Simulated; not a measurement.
## Collinear magnetic orders of hypothetical GdCuB2

Aim: find out whether hypothetical GdCuB2 carries moments, and which collinear order costs least.

Calculated with an electronic-structure code; PBE with U = 6 eV on Gd f; plane-wave spin-polarised DFT, collinear, default PAW files, relaxation of atoms and cell.

## 1. The starting structure

The structure is orthorhombic, space group Amm2 (No. 38). Conventional cell: a = 3.720 Å, b = 4.583 Å, c = 6.025 Å, α = 90.00°, β = 90.00°, γ = 90.00°. Gd has 8 B at 2.66 to 2.74 Å nearest. Nearest to Cu lie 4 B at 1.96 to 1.99 Å. Nearest to B lie 1 B at 1.41 Å and 2 Cu at 1.96 to 1.99 Å and 4 Gd at 2.66 to 2.74 Å. invented: GdFeC2 (Amm2) with B for C, Cu for Fe. Farther neighbours are not listed.

## 2. Coarse relaxation

Cell and atoms are relaxed together, until forces and stress fall under their thresholds.

The input, input.yaml:

```yaml
crystal:
  lattice:
    - [3.720186, 0.0, 0.0]
    - [0.0, 2.291309, 3.012505]
    - [0.0, -2.291309, 3.012505]
  atoms:
    - { symbol: Gd, position: [0.0, 0.9937042, 0.9937042], spin: 7.0 }
    - { symbol: Cu, position: [0.5, 0.39068256, 0.39068256] }
    - { symbol: B, position: [0.5, 0.546202, 0.85440875] }
    - { symbol: B, position: [0.5, 0.85440875, 0.546202] }
magnetization:
  spin_polarized: true
kpoints:
  mp_grid: { grid: [8, 8, 8] }
hamiltonian:
  xc: pbe
  hubbard: { sites: [{ species: Gd, l: f, u_eff: 6.0 }] }
scf:
  occupations: { method: fermi_dirac, width: 0.1 }
  lower_state_search: "off"
relax:
  adjacent_minimum: "off"
  f_tol: 0.05
  max_steps: 40
  cell: { stress_tol: 0.5 }
```

On the command line:

```console
$ dft run input.yaml --threads 2 --pin off --max-ram 5120MiB --backend cpu --events-out ev --progress --plain --runs-dir out
```

Numbers of over 12 decimals in the logs are rounded to 6 here.

The log of the run:

```text
Gd: projections on atomic orbitals take those of the free atom [Kr 4d10] 4f7 5s2 5p6 5d1 6s2, of charge +0.00 (hamiltonian.pseudopotentials.projection_atoms); the dataset's partial waves leave at most 2.5e-4 of an orbital's norm unspanned inside its sphere
Cu: projections on atomic orbitals take those of the free atom [Ne] 3s2 3p6 3d10 4s1, of charge +0.00 (hamiltonian.pseudopotentials.projection_atoms); the dataset's partial waves leave at most 2.0e-6 of an orbital's norm unspanned inside its sphere
B: projections on atomic orbitals take those of the free atom [He] 2s2 2p1, of charge +0.00 (hamiltonian.pseudopotentials.projection_atoms); the dataset's partial waves leave at most 3.0e-9 of an orbital's norm unspanned inside its sphere
Engine: dft, aarch64-unknown-linux-gnu
Pseudopotentials: kind: paw
Pseudopotential: Gd, paw, valence charge 18, recommended cutoff 420 eV (normal), Gd.paw
Pseudopotential: Cu, paw, valence charge 19, recommended cutoff 420 eV (normal), Cu.paw
Pseudopotential: B, paw, valence charge 3, recommended cutoff 420 eV (normal), B.paw
Functional definition: PBE
  parameter kappa = 0.804
  parameter beta = 0.066725
  exchange = pbe_x(kappa = kappa, mu = beta*pi^2/3)
  correlation = pbe_c(beta = beta)
Crystal: 4 atoms, lattice volume = 51.358 Å³
Basis set: ecut = 420 eV, 993 PW (Γ), exchange–correlation on 50×54×54 points (8 copies of the dense FFT grid, shifted against one another)
Bands: 30, of which v1, the nominal top of the filled ones, is band 22 counted from 1 (21 counted from 0)
Symmetry: 4 space group operations
Space group: Amm2 (ITA 38), of the structure as read, at distance tolerance 3.7e-5 Å
Magnetic group: BNS 38.187 (UNI 285), of the structure as read, at distance tolerance 3.7e-5 Å
k-points: 105 of 512 (time reversal used)
Non-local potential: Gd, projectors of the file, l = 0: 3, l = 1: 2, l = 2: 2, l = 3: 3
Non-local potential: Cu, projectors of the file, l = 0: 3, l = 1: 2, l = 2: 3, l = 3: 1
Non-local potential: B, projectors of the file, l = 0: 2, l = 1: 2, l = 2: 1
PAW form: soft (Blöchl's): semilocal exchange-correlation on the pseudo side does not see the compensation charge
PAW one-centre angular grid: Gd, 590 points (default); XC on 64 Gauss nodes
PAW one-centre angular grid: Cu, 590 points (default); XC on 64 Gauss nodes
PAW one-centre angular grid: B, 110 points (default); XC on 64 Gauss nodes
Initial density: superposition of atomic densities (chi_scale 0.1, normalization cell, long waves kept (reshape's long-wave potential 0.00 eV rms))
Starting moments: Σ|m| = 7 μB on 1 of 4 sites
Initial wavefunctions: pseudopotential atomic-orbital guess
Functional: x = pbe(κ = 0.804, μ = 0.219515), c = pbe(β = 0.066725)
SCF iter   1: F=—  HF=-16289.459677 eV  |F-HF|=—  |Δ(HF+E_count)|=         —  Δρ=4.97e-1 (↑4.84e-1 ↓4.97e-1)  dr2=3.38e2  dr2_m=2.01e1  M=7.651 μB ∫|m|=7.816 μB  β_m=1.00  ethr=3.10e-3  ⟨swp⟩=5.7  Hψ=24031  notcnv=0
preconditioner: auto → Kerker (q_TF=auto, 2.649 Å⁻¹)  [metal: Δε(μ)=0.016 eV  Ē_g=10.989 eV  σ=0.100 eV  W_gap=0.04  n_scr=16 (ndim 8)  ℏωp=29.8 eV  f_vac=0.000  D(μ)=3.60/eV (n_scr^D=36)]
spin=Collinear: Kerker preconditioning applied to the charge; magnetization (m = ρ↑ − ρ↓) channel mixes plain (no charge-response kernel on spin).
SCF iter   2: F=—  HF=-16280.402404 eV  |F-HF|=—  |Δ(HF+E_count)|=    9.06e0  Δρ=1.93e-1 (↑1.89e-1 ↓1.93e-1)  dr2=4.04e1  dr2_m=2.13e-1  M=7.021 μB ∫|m|=7.217 μB  β_m=0.30  ethr=3.10e-3  ⟨swp⟩=3.7  Hψ=19405  notcnv=0
SCF iter   3: F=—  HF=-16267.308909 eV  |F-HF|=—  |Δ(HF+E_count)|=    1.31e1  Δρ=7.42e-2 (↑6.88e-2 ↓7.42e-2)  dr2=7.22e0  dr2_m=1.13e-1  M=7.086 μB ∫|m|=7.268 μB  β_m=0.30  ethr=3.10e-3  ⟨swp⟩=3.9  Hψ=18926  notcnv=0  defer=166
[...]
relax step   2: F+E_penalty+E_count = -16269.52569933 eV  Δ(F+E_penalty+E_count) = -5.859e-1 eV  max|allowed force component| = 1.869e0 eV/Å  Δτ_max = 0.0183 Å  P = +4.670 GPa  Ω = 57.068 Å³  energy of the carried Pulay correction = -4.543e-3 eV  (10 SCF iters, dr2 threshold 4.00e-7 eV, accepted)
[...]
relax step   4: F+E_penalty+E_count = -16269.66620386 eV  Δ(F+E_penalty+E_count) = -8.267e-3 eV  max|allowed force component| = 1.129e-1 eV/Å  Δτ_max = 0.0252 Å  P = +0.042 GPa  Ω = 57.799 Å³  energy of the carried Pulay correction = -5.091e-3 eV  (9 SCF iters, dr2 threshold 4.00e-7 eV, accepted)
[...]
relax step   6: F+E_penalty+E_count = -16269.66674803 eV  Δ(F+E_penalty+E_count) = -2.146e-4 eV  max|allowed force component| = 7.950e-3 eV/Å  Δτ_max = 0.0044 Å  P = +0.012 GPa  Ω = 57.822 Å³  energy of the carried Pulay correction = -5.108e-3 eV  (5 SCF iters, dr2 threshold 3.20e-7 eV, accepted)
[...]
relax step   8: F+E_penalty+E_count = -16269.67833867 eV  Δ(F+E_penalty+E_count) = -1.641e-4 eV  max|allowed force component| = 4.901e-3 eV/Å  Δτ_max = 0.0019 Å  P = +0.003 GPa  Ω = 57.965 Å³  energy of the carried Pulay correction = -1.171e-4 eV  (6 SCF iters, dr2 threshold 4.00e-7 eV, accepted)
[...]
relax step   9: F+E_penalty+E_count = -16269.67845738 eV  Δ(F+E_penalty+E_count) = -1.187e-4 eV  max|allowed force component| = 4.924e-3 eV/Å  Δτ_max = 0.0000 Å  P = +0.003 GPa  Ω = 57.965 Å³  stress off target by 9.89e-2 GPa  SCF on the basis re-selected at this cell (its energy is not comparable with the rows above)  (5 SCF iters)
basis re-selected at this cell: Δ(F+E_penalty+E_count) = -1.187e-4 eV, ΔP = -0.001 GPa vs the last step (what re-selecting the basis moved, of the pressure what is left beyond the Pulay correction that the steps carried, after the strain that the cell walked since its last selection, with what the two solves' SCF thresholds leave and, on support functions, any second-order correction that the steps lacked; it is no m [...]
SCF converged after 5 iterations
Magnetization: 7.1407 μB (25.0704 up, 17.9296 down)
Absolute magnetization: 7.3187 μB (∫|ρ↑−ρ↓|, with the PAW one-centre terms)
Spin contamination: 0.0516 ħ² per cell (⟨S²⟩ above its minimum at these occupations)
Per-site moments (μB) at R_I (Å): [(7.010541, 1.114875), (-0.0065173, 0.843646), (-0.016516, 0.652356), (-0.016516, 0.652356)]
Free energy (F): -16269.678457 eV
Harris-Foulkes:  -16269.678457 eV  (|F-HF|=2.69e-9)
Internal energy: -16269.634501 eV  (E = F + TS)
E sigma→0 (E₀):  -16269.656479 eV
Entropy (-TS):   -0.043956 eV (-10.989 meV/atom)
Fermi energy:    12.184870 eV
--- Per-component energies (eV) ---
  E_band       = -462.113998
  E_kinetic    = 797.768313
  E_local      = -7220.793041  (includes V_loc(G=0)·N_el)
  E_nonlocal   = 688.419426
  E_hartree    = 3140.923363
  E_xc         = -388.637766
  E_vxc        = -446.718819  (∫ρ·V_xc dr)
  E_hubbard    = 0.091356  (on-site DFT+U / exact-exchange correction)
  E_vhub       = -20.872738  (the Hubbard potential's part of the band-sum identity)
  E_paw        = -8258.293123  (= ΣΔE_a)
  E_vpaw       = -541.766126  (= ΣTr[D̂ρ^β])
  E_aug_tail   = 0.000277  (compensation charges beyond the density's cutoff)
  E_ewald      = -5029.113305
  E_smearing   = -0.043956  (= −TS)
  E_closure    = -0.000000  (closes the sum)
  Σ components = -16269.678457   (vs F -16269.678457, Δ=0.00e0)
--- Forces (eV/Å), atoms counted from 1 ---
  atom   1  Gd     0.00000000     0.00000000     0.00075714
  atom   2  Cu     0.00000000     0.00000000    -0.00367879
  atom   3  B      0.00000000    -0.00492358     0.00145508
  atom   4  B      0.00000000     0.00492358     0.00145508
  max |Σ_I F_I| component: 1.15e-5 eV/Å
--- Stress (GPa, compression-positive) ---
        0.013490       0.000000       0.000000
        0.000000      -0.098917       0.000000
        0.000000       0.000000       0.094198
  P = ⅓ Tr σ = 0.0029 GPa (0.029 kbar)
Occupation matrices written to <dir>
--- Relaxed structure (7 steps of the walk, 7 accepted, 2 SCFs on fresh bases) ---
  F+E_penalty+E_count = -16269.67845738 eV   max|allowed force component| = 4.924e-3 eV/Å   (the final SCF, on the basis selected at the relaxed cell)
  cell:  # Å, volume = 57.9645 Å³
    - [3.785741, 0.0, 0.0]
    - [0.0, 2.501329, 3.060629]
    - [0.0, -2.501329, 3.060629]
  atoms:
    - { symbol: Gd, position: [0.0, 0.991069, 0.991069] }
    - { symbol: Cu, position: [0.5, 0.386735, 0.386735] }
    - { symbol: B, position: [0.5, 0.545534, 0.861660] }
    - { symbol: B, position: [0.5, 0.861660, 0.545534] }
```

Run time: 3.3 min. Hardware: 2 threads of Arm Neoverse V2, shared host; peak memory 0.81 GiB; 6.2 min of CPU time.

The steps of the relaxation:

```
step  energy less that of the first step (eV)  largest force component (eV/Å)  pressure (GPa)  volume (Å³)
   1                                   0.0000                          4.7484           23.14        51.36
   2                                  -0.5859                          1.8695            4.67        57.07
   3                                  -0.7182                          0.1828            1.77        56.87
   4                                  -0.7264                          0.1129            0.04        57.80
   5                                  -0.7268                          0.0716           -0.03        57.83
   6                                  -0.7270                          0.0080            0.01        57.82
  7*                                  -0.7384                          0.0080            0.30        57.82
   8                                  -0.7386                          0.0049            0.00        57.96
  9*                                  -0.7387                          0.0049            0.00        57.96
```

Relaxation steps marked * repeat the geometry before them on a plane-wave basis chosen anew for their cell, so energy and pressure can jump there.

The run keeps the 4 symmetry operations that it works with, so distortions that break them were not tested.

| conventional cell, symmetrised | before | after | change |
| --- | --- | --- | --- |
| a (Å) | 3.720 | 3.786 | +1.8 % |
| b (Å) | 4.583 | 5.003 | +9.2 % |
| c (Å) | 6.025 | 6.121 | +1.6 % |
| volume (Å³/atom) | 12.84 | 14.49 | +12.9 % |

The atoms that moved most (Å, as changes of fractional coordinates times the final cell):

| atom | dx | dy | dz | length |
| --- | --- | --- | --- | --- |
| B4 | 0.000 | 0.020 | 0.020 | 0.028 |
| B3 | 0.000 | -0.020 | 0.020 | 0.028 |
| Cu2 | 0.000 | 0.000 | -0.024 | 0.024 |
| Gd1 | 0.000 | 0.000 | -0.016 | 0.016 |

Final coordinates:

```xyz
4
Lattice="3.7857 0.0000 0.0000 0.0000 2.5013 3.0606 0.0000 -2.5013 3.0606" Properties=species:S:1:pos:R:3 pbc="T T T"
Gd    0.0000    0.0000    6.0666
Cu    1.8929    0.0000    2.3673
B     1.8929   -0.7907    4.3069
B     1.8929    0.7907    4.3069
```

The relaxation ends with a largest force component of 0.0049 eV/Å and a pressure of 0.00 GPa.

## 3. Relaxation

This relaxation starts from the cell in which the run before ended, with a plane-wave basis chosen for that cell.

input.yaml, the sections that differ from step 2:

```yaml
crystal:
  lattice:
    - [3.78574065, 0.0, 0.0]
    - [0.0, 2.50132911, 3.06062876]
    - [0.0, -2.50132911, 3.06062876]
  atoms:
    - { symbol: Gd, position: [0.0, 0.99106928, 0.99106928], spin: 7.0 }
    - { symbol: Cu, position: [0.5, 0.38673459, 0.38673459] }
    - { symbol: B, position: [0.5, 0.54553384, 0.86165979] }
    - { symbol: B, position: [0.5, 0.86165979, 0.54553384] }
kpoints:
  mp_grid: { grid: [12, 12, 12] }
relax:
  adjacent_minimum: "off"
  f_tol: 0.01
  max_steps: 60
  cell: {}
# magnetization, hamiltonian, scf: as in step 2
```

The log of the run:

```text
[...]
Crystal: 4 atoms, lattice volume = 57.965 Å³
Basis set: ecut = 420 eV, 1147 PW (Γ), exchange–correlation on 54×54×54 points (8 copies of the dense FFT grid, shifted against one another)
Bands: 30, of which v1, the nominal top of the filled ones, is band 22 counted from 1 (21 counted from 0)
Symmetry: 4 space group operations
[...]
k-points: 301 of 1728 (time reversal used)
[...]
Starting moments: Σ|m| = 7 μB on 1 of 4 sites
[...]
SCF iter   1: F=—  HF=-16289.682647 eV  |F-HF|=—  |Δ(HF+E_count)|=         —  Δρ=4.88e-1 (↑4.87e-1 ↓4.88e-1)  dr2=4.12e2  dr2_m=1.76e1  M=7.519 μB ∫|m|=7.701 μB  β_m=1.00  ethr=3.10e-3  ⟨swp⟩=5.8  Hψ=68990  notcnv=0
[...]
SCF iter  16: F=-16269.678644 eV  HF=-16269.678644 eV  |F-HF|=2.18e-9  |Δ(HF+E_count)|=   1.21e-8  Δρ=1.26e-6 (↑1.13e-6 ↓1.26e-6)  dr2=3.89e-9  dr2_m=4.38e-11  M=7.145 μB ∫|m|=7.314 μB  ethr=2.33e-10  ⟨swp⟩=4.4  Hψ=59100  notcnv=0
SCF 1 converged in 16 iterations: F = -16269.678644 eV  dr2 = 3.89e-9
[...]
relax step   1: F+E_penalty+E_count = -16269.67864357 eV  Δ(F+E_penalty+E_count) = +0.000e0 eV  max|allowed force component| = 4.374e-3 eV/Å  Δτ_max = 0.0000 Å  P = +0.007 GPa  Ω = 57.965 Å³  (16 SCF iters, dr2 threshold 1.00e-7 eV, accepted)
[...]
relax step   2: F+E_penalty+E_count = -16269.67865085 eV  Δ(F+E_penalty+E_count) = -7.280e-6 eV  max|allowed force component| = 8.534e-3 eV/Å  Δτ_max = 0.0012 Å  P = -0.034 GPa  Ω = 57.991 Å³  energy of the carried Pulay correction = -1.704e-5 eV  (6 SCF iters, dr2 threshold 3.26e-8 eV, accepted)
[...]
relax step   4: F+E_penalty+E_count = -16269.67867260 eV  Δ(F+E_penalty+E_count) = +5.138e-6 eV  max|allowed force component| = 3.283e-3 eV/Å  Δτ_max = 0.0000 Å  P = +0.009 GPa  Ω = 57.963 Å³  stress off target by 1.92e-2 GPa  SCF on the basis re-selected at this cell (its energy is not comparable with the rows above)  (7 SCF iters)
basis re-selected at this cell: Δ(F+E_penalty+E_count) = +5.138e-6 eV, ΔP = -0.000 GPa vs the last step (what re-selecting the basis moved, of the pressure what is left beyond the Pulay correction that the steps carried, after the strain that the cell walked since its last selection, with what the two solves' SCF thresholds leave and, on support functions, any second-order correction that the steps lacked; it is no m [...]
SCF converged after 7 iterations
Magnetization: 7.1453 μB (25.0726 up, 17.9274 down)
Absolute magnetization: 7.3192 μB (∫|ρ↑−ρ↓|, with the PAW one-centre terms)
[...]
Per-site moments (μB) at R_I (Å): [(7.011355, 1.115288), (-0.00575575, 0.843442), (-0.016197, 0.652306), (-0.016197, 0.652306)]
Free energy (F): -16269.678673 eV
[...]
Internal energy: -16269.634762 eV  (E = F + TS)
E sigma→0 (E₀):  -16269.656717 eV
Entropy (-TS):   -0.043911 eV (-10.978 meV/atom)
Fermi energy:    12.181827 eV
[...]
--- Forces (eV/Å), atoms counted from 1 ---
  atom   1  Gd     0.00000000     0.00000000    -0.00206746
  atom   2  Cu     0.00000000     0.00000000    -0.00328192
  atom   3  B      0.00000000     0.00043378     0.00267593
  atom   4  B      0.00000000    -0.00043378     0.00267593
  max |Σ_I F_I| component: 2.48e-6 eV/Å
--- Stress (GPa, compression-positive) ---
        0.019215       0.000000       0.000000
        0.000000       0.003560       0.000000
        0.000000       0.000000       0.002786
  P = ⅓ Tr σ = 0.0085 GPa (0.085 kbar)
Occupation matrices written to <dir>
--- Relaxed structure (3 steps of the walk, 3 accepted, 1 SCFs on fresh bases) ---
[...]
cell:  # Å, volume = 57.9625 Å³
    - [3.785526, 0.0, 0.0]
    - [0.0, 2.499298, 3.063185]
    - [0.0, -2.499298, 3.063185]
  atoms:
    - { symbol: Gd, position: [0.0, 0.991047, 0.991047] }
    - { symbol: Cu, position: [0.5, 0.386869, 0.386869] }
    - { symbol: B, position: [0.5, 0.545362, 0.861720] }
    - { symbol: B, position: [0.5, 0.861720, 0.545362] }
```

Run time: 4.8 min. Hardware: 2 threads; peak memory 1.5 GiB; 9.2 min of CPU time.

Relaxation path:

```csv
step,energy less that of the first step (eV),largest force component (eV/Å),pressure (GPa),volume (Å³)
1,0.0000,0.0044,0.01,57.96
2,0.0000,0.0085,-0.03,57.99
3,0.0000,0.0033,0.01,57.96
4*,0.0000,0.0033,0.01,57.96
```

Relaxation steps marked * repeat the geometry before them on a plane-wave basis chosen anew for their cell, so energy and pressure can jump there.

The run keeps the 4 symmetry operations that it works with, so distortions that break them were not tested.

```csv
"conventional cell, symmetrised",before,after,change
a (Å),3.786,3.786,-0.0 %
b (Å),5.003,4.999,-0.1 %
c (Å),6.121,6.126,+0.1 %
volume (Å³/atom),14.49,14.49,-0.0 %
```

The cell shrank by 0.0 % in volume.

## 4. Start 1: ferro +

The density is converged from the given moments; the state reached depends on that start.

All moments start parallel, the simplest order.

input.yaml, the sections that differ from step 3:

```yaml
crystal:
  lattice:
    - [3.78552551, 0.0, 0.0]
    - [0.0, 2.49929814, 3.0631848]
    - [0.0, -2.49929814, 3.0631848]
  atoms:
    - { symbol: Gd, position: [0.0, 0.99104749, 0.99104749], spin: 7.0 }
    - { symbol: Cu, position: [0.5, 0.38686876, 0.38686876] }
    - { symbol: B, position: [0.5, 0.54536152, 0.86171972] }
    - { symbol: B, position: [0.5, 0.86171972, 0.54536152] }
checkpoint:
  write: ground.run
  compress: false
  write_wavefunctions: false
  write_every: 100000
# magnetization, kpoints, hamiltonian, scf: as in step 3
# relax: removed
```

The log of the run:

```text
[...]
Crystal: 4 atoms, lattice volume = 57.963 Å³
Basis set: ecut = 420 eV, 1147 PW (Γ)
Bands: 30, of which v1, the nominal top of the filled ones, is band 22 counted from 1 (21 counted from 0)
Symmetry: 4 space group operations
[...]
k-points: 301 of 1728 (time reversal used)
[...]
Starting moments: Σ|m| = 7 μB on 1 of 4 sites
[...]
SCF iter   1: F=—  HF=-16289.679937 eV  |F-HF|=—  |Δ(HF+E_count)|=         —  Δρ=4.88e-1 (↑4.87e-1 ↓4.88e-1)  dr2=4.12e2  dr2_m=1.76e1  M=7.521 μB ∫|m|=7.703 μB  β_m=1.00  ethr=3.10e-3  ⟨swp⟩=5.8  Hψ=68954  notcnv=0
[...]
SCF iter  16: F=-16269.678680 eV  HF=-16269.678680 eV  |F-HF|=2.29e-9  |Δ(HF+E_count)|=   1.24e-8  Δρ=1.26e-6 (↑1.14e-6 ↓1.26e-6)  dr2=3.97e-9  dr2_m=4.35e-11  M=7.145 μB ∫|m|=7.315 μB  ethr=2.33e-10  ⟨swp⟩=7.3  Hψ=58468  notcnv=0
SCF 1 converged in 16 iterations: F = -16269.678680 eV  dr2 = 3.97e-9
[...]
SCF converged after 16 iterations
Magnetization: 7.1453 μB (25.0727 up, 17.9273 down)
Absolute magnetization: 7.3192 μB (∫|ρ↑−ρ↓|, with the PAW one-centre terms)
[...]
Per-site moments (μB) at R_I (Å): [(7.011358, 1.115288), (-0.00575533, 0.843442), (-0.016198, 0.652306), (-0.016198, 0.652306)]
Free energy (F): -16269.678680 eV
[...]
Internal energy: -16269.634769 eV  (E = F + TS)
E sigma→0 (E₀):  -16269.656725 eV
Entropy (-TS):   -0.043911 eV (-10.978 meV/atom)
Fermi energy:    12.181821 eV
[...]
Occupation matrices written to <dir>
```

Run time: 1.8 min. Hardware: 2 threads; peak memory 1.3 GiB; 3.4 min of CPU time.

Reading the cycles: dr2 is the Hartree energy of the density residual (eV), the measure of convergence; HF is the Harris–Foulkes estimate of the energy, which meets the free energy F at convergence.

Site moment by atom:

```csv
atom,site moment (μB)
Gd1,7.01
Cu2,-0.01
B3,-0.02
B4,-0.02
```

The run ends ferromagnetic, with moments up to 7.01 μB.

(Continued in part 2 of 2.)

[Logs and program files are shortened in this print: banners, set-up blocks, solver, clock and traceback lines can be left out without a mark of their own.]

[Logs are printed without paths, hosts, clocks, repeated set-up lines and the standing remarks that a program may print on its own settings, such as how far it seeks lower states.]

[Hosts, paths, dates, database ids (printed as entryN), source tags and the programs' standing remarks are cut or masked in the printed files.]

[Where a cell is said to come from a database of computed structures, the database is the Materials Project.]
